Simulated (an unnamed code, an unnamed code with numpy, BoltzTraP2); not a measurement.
# Carriers in TaCuN2, part 4 of 4

Aim: where do the bands of TaCuN2 have their extrema, how heavy are electrons and holes, and what Seebeck coefficient follows?

unnamed code; DFT PBEsol, scalar-relativistic, plane waves, PAW.

So far. Step 9 (Effective masses): The refined gap is 0.374 eV, 32 meV under the value on the ground-state mesh, which misses an extremum. Spin–orbit coupling is left out, and with these heavy atoms it can move the edges and change the masses. Step 10 (Boltzmann transport at constant relaxation time): The thermal density-of-states mass of electrons, 1.5 mₑ, differs from 0.96 mₑ from the curvature and the valley count: further valleys within a few kT add their states.

## (11) BoltzTraP2 (continued)

Resolved: 1.6 or more steps of the interpolation mesh to the thermal or Fermi wavevector, and some 400 points in the thermal shell; interpolated between the rows of .condtens and .halltens to the stated doping; y agrees with x. Transport, by row, the first 40 of 48 rows:

```
T (K)  doping (cm^-3, + holes)  mu - E_VBM (eV)  S x (uV/K)  S z (uV/K)  sigma/tau x (1/(Ω m s))  sigma/tau z (1/(Ω m s))  kappa_e/tau x (W/(m K s))  kappa_e/tau z (W/(m K s))  R_H xyz, B along z (cm³/C)  resolved by the mesh
  200                 -1.00e21           0.5582       -35.4       -31.6                  6.68e19                  4.98e19                    3.21e14                    2.35e14                    -0.00588                   yes
  200                 -3.00e20           0.4585       -84.3       -83.6                  2.30e19                  1.75e19                    9.44e13                    7.14e13                     -0.0199                    no
  200                 -1.00e20           0.4161      -157.2      -154.7                  8.07e18                  6.24e18                    3.10e13                    2.41e13                     -0.0605                    no
  200                 -3.00e19           0.3859      -242.6        -239                  2.49e18                  1.96e18                    1.01e13                    7.83e12                      -0.206                    no
  200                 -1.00e19           0.3637      -327.1      -323.9                  8.42e17                  6.63e17                    3.54e12                    2.73e12                      -0.623                    no
  200                 -1.00e18           0.3222      -519.2        -516                  8.48e16                  6.69e16                    3.64e11                    2.83e11                       -6.27                    no
  200                  1.00e18             0.03       367.7         369                  9.62e16                  4.86e16                    3.57e11                    1.80e11                        6.77                    no
  200                  1.00e19          -0.0184       182.6       181.7                  9.32e17                  4.76e17                    3.78e12                    1.90e12                       0.682                    no
  200                  3.00e19          -0.0551       111.4       111.4                  2.79e18                  1.38e18                    1.10e13                    6.08e12                        0.22                    no
  200                  1.00e20          -0.1275        59.2        55.1                  8.50e18                  4.49e18                    3.76e13                    2.11e13                      0.0656                    no
  200                  3.00e20          -0.2509        19.6        30.7                  2.13e19                  1.25e19                    1.08e14                    6.15e13                      0.0222                   yes
  200                  1.00e21          -0.4108        40.2        68.8                  5.07e19                  4.46e19                    2.68e14                    2.33e14                     0.00604                   yes
  400                 -1.00e21           0.5541       -66.5       -63.5                  6.61e19                  4.86e19                    5.64e14                    4.11e14                    -0.00581                   yes
  400                 -3.00e20           0.4472      -142.1      -139.5                  2.20e19                  1.66e19                    1.61e14                    1.19e14                     -0.0198                   yes
  400                 -1.00e20           0.3904      -227.4      -224.7                  7.61e18                  5.82e18                    5.22e13                    3.92e13                     -0.0601                   yes
  400                 -3.00e19           0.3421      -326.6      -323.6                  2.32e18                  1.78e18                    1.57e13                    1.19e13                      -0.202                   yes
  400                 -1.00e19           0.3022      -419.2      -416.3                  7.78e17                  5.98e17                    5.44e12                    4.06e12                      -0.606                   yes
  400                 -1.00e18           0.2228      -572.4      -583.1                  8.26e16                  6.29e16                    2.41e12                    1.38e12                       -5.32                   yes
  400                  1.00e18           0.0973       425.4       414.8                  9.51e16                  4.94e16                    2.27e12                    1.59e12                        6.14                   yes
  400                  1.00e19           0.0129       264.8       269.6                  8.96e17                  4.61e17                    6.74e12                    3.77e12                        0.67                   yes
  400                  3.00e19          -0.0376       178.9       185.2                  2.63e18                  1.37e18                    2.03e13                    1.13e13                       0.222                    no
  400                  1.00e20          -0.1189         101       108.5                  8.18e18                  4.43e18                    6.98e13                    4.06e13                      0.0664                   yes
  400                  3.00e20           -0.243        57.5        74.1                  2.11e19                  1.26e19                    2.10e14                    1.47e14                      0.0217                   yes
  400                  1.00e21          -0.3904        68.5         107                  4.86e19                  4.28e19                    5.40e14                    4.71e14                     0.00618                   yes
  600                 -1.00e21           0.5462       -95.2       -91.2                  6.41e19                  4.69e19                    7.58e14                    5.41e14                    -0.00581                   yes
  600                 -3.00e20           0.4273      -181.2      -177.6                  2.10e19                  1.58e19                    2.17e14                    1.58e14                     -0.0198                   yes
  600                 -1.00e20           0.3542      -270.1      -266.7                  7.22e18                  5.44e18                    7.29e13                    5.29e13                     -0.0597                   yes
  600                 -3.00e19           0.2864      -366.4      -364.4                  2.21e18                  1.67e18                    2.89e13                    1.98e13                      -0.196                   yes
  600                 -1.00e19           0.2298      -418.1      -427.1                  7.95e17                  5.94e17                    2.93e13                    1.75e13                      -0.499                   yes
  600                 -1.00e18           0.1581      -148.4      -227.3                  3.26e17                  2.17e17                    5.61e13                    3.50e13                     -0.0807                    no
  600                  1.00e18           0.1313        70.2        -7.6                  3.37e17                  2.06e17                    5.44e13                    3.67e13                       0.655                    no
  600                  1.00e19           0.0562         285       285.7                  8.96e17                  4.86e17                    2.83e13                    2.06e13                       0.597                   yes
  600                  3.00e19          -0.0085       227.5       241.5                  2.48e18                  1.35e18                    3.56e13                    2.46e13                       0.222                   yes
  600                  1.00e20          -0.1011         146       165.9                  7.72e18                  4.36e18                    1.05e14                    7.49e13                      0.0672                   yes
  600                  3.00e20           -0.221        98.3       132.9                  1.97e19                  1.25e19                    3.16e14                    2.56e14                      0.0224                   yes
  600                  1.00e21          -0.3614          95         136                  4.54e19                  4.00e19                    7.65e14                    6.39e14                     0.00664                   yes
  800                 -1.00e21           0.5337        -120      -114.6                  6.18e19                  4.48e19                    9.25e14                    6.39e14                    -0.00581                   yes
  800                 -3.00e20           0.4006      -210.3      -205.7                  2.01e19                  1.49e19                    2.77e14                    1.94e14                     -0.0197                   yes
  800                 -1.00e20           0.3108      -295.1      -291.8                  6.95e18                  5.17e18                    1.21e14                    8.24e13                     -0.0578                   yes
  800                 -3.00e19           0.2271      -337.1      -344.8                  2.38e18                  1.75e18                    1.29e14                    8.24e13                      -0.146                   yes
```

Where its mesh resolves the carriers it lies within 1 µV/K of the own sums, in the mean over directions.

## (12) Outcome

| Quantity | Value |
| --- | --- |
| gap | 0.374 eV, indirect |
| valence-band maximum | T |
| conduction-band minimum | L |
| electron masses (mₑ) | 0.145, 0.311, 2.16 |
| electron valleys | 3 |
| hole masses along [100], from the top branch down (mₑ) | 0.329, 0.209 |
| hole masses along [001], from the top branch down (mₑ) | 0.57, 0.57 |
| Seebeck coefficient at 300 K, n-type 1e19 cm⁻³ (x, y, z) | -385, -385, -382 µV/K |
| Seebeck coefficient at 300 K, p-type 1e19 cm⁻³ (x, y, z) | 230, 230, 234 µV/K |

In words: TaCuN2 has an indirect gap of 0.37 eV at this level, from T to L, with conductivity masses of 0.28 mₑ (from the curvature) for electrons and 0.36 mₑ (thermal average) for holes. The thermal electron mass at 300 K is 0.38 mₑ, far from the curvature value, so the band is not a simple parabola over kT or further valleys take part. The conduction valley is strongly anisotropic: its heaviest mass is 15 times its lightest. A second conduction valley lies only 0.016 eV higher, about kT at 300 K or less and within the error of the functional, so it shares the electrons and the place of the minimum is not settled. The valence top is 2-fold degenerate, so holes have several branches whose masses depend on direction. At 1e20 cm⁻³ and 300 K the power factor over τ is larger for electrons, by a factor of 6.4; equal relaxation times are assumed, which favours heavy bands. At low doping and high temperature, carriers excited across this gap cut the Seebeck coefficient and raise the Lorenz number. BoltzTraP2 and the finer own interpolation differ by 0 µV/K in the median over 10 shared points, 1 at most. Semilocal functionals usually give gaps that are too small, and light masses that are too light along with them. Spin–orbit coupling is left out, which can shift and split bands of the heavier elements.

Measured cost of this study's runs, whether or not they are used above (PBEsol, TaCuN2, 4 atoms), all on 2 threads of Intel Xeon Platinum 8259CL at 2.50GHz (Skylake/Cascade Lake), shared host:

| program | run | k-mesh | cutoff | dense mesh | runs | wall time |
| --- | --- | --- | --- | --- | --- | --- |
| unnamed code | SCF | 6×6×6 | 420 eV | – | 1 | 1.7 s |
| unnamed code | cell relaxation | 9×9×9 | 420 eV | – | 1 | 18 s |
| unnamed code | cell relaxation | 15×15×15 | 420 eV | – | 2 | 42 to 65 s each |
| unnamed code | SCF, dense-mesh levels and bands, from a saved state | 15×15×15 | 420 eV | 18×18×18 | 1 | 24 s |
| unnamed code | SCF and states at listed k-points, from a saved state | 15×15×15 | 420 eV | – | 3 | 13 to 18 s each |
| BoltzTraP2 | BoltzTraP2 interpolation and integration | – | – | 18×18×18 | 1 | 16 s |

[Launcher and loader lines and one remark on files are left out of these logs.]

[Logs are printed without paths, hosts, clocks, repeated set-up lines and the standing remarks that a program may print on its own settings, such as how far it seeks lower states.]

[Hosts, paths, dates, database ids (printed as entryN), source tags and the programs' standing remarks are cut or masked in the printed files.]
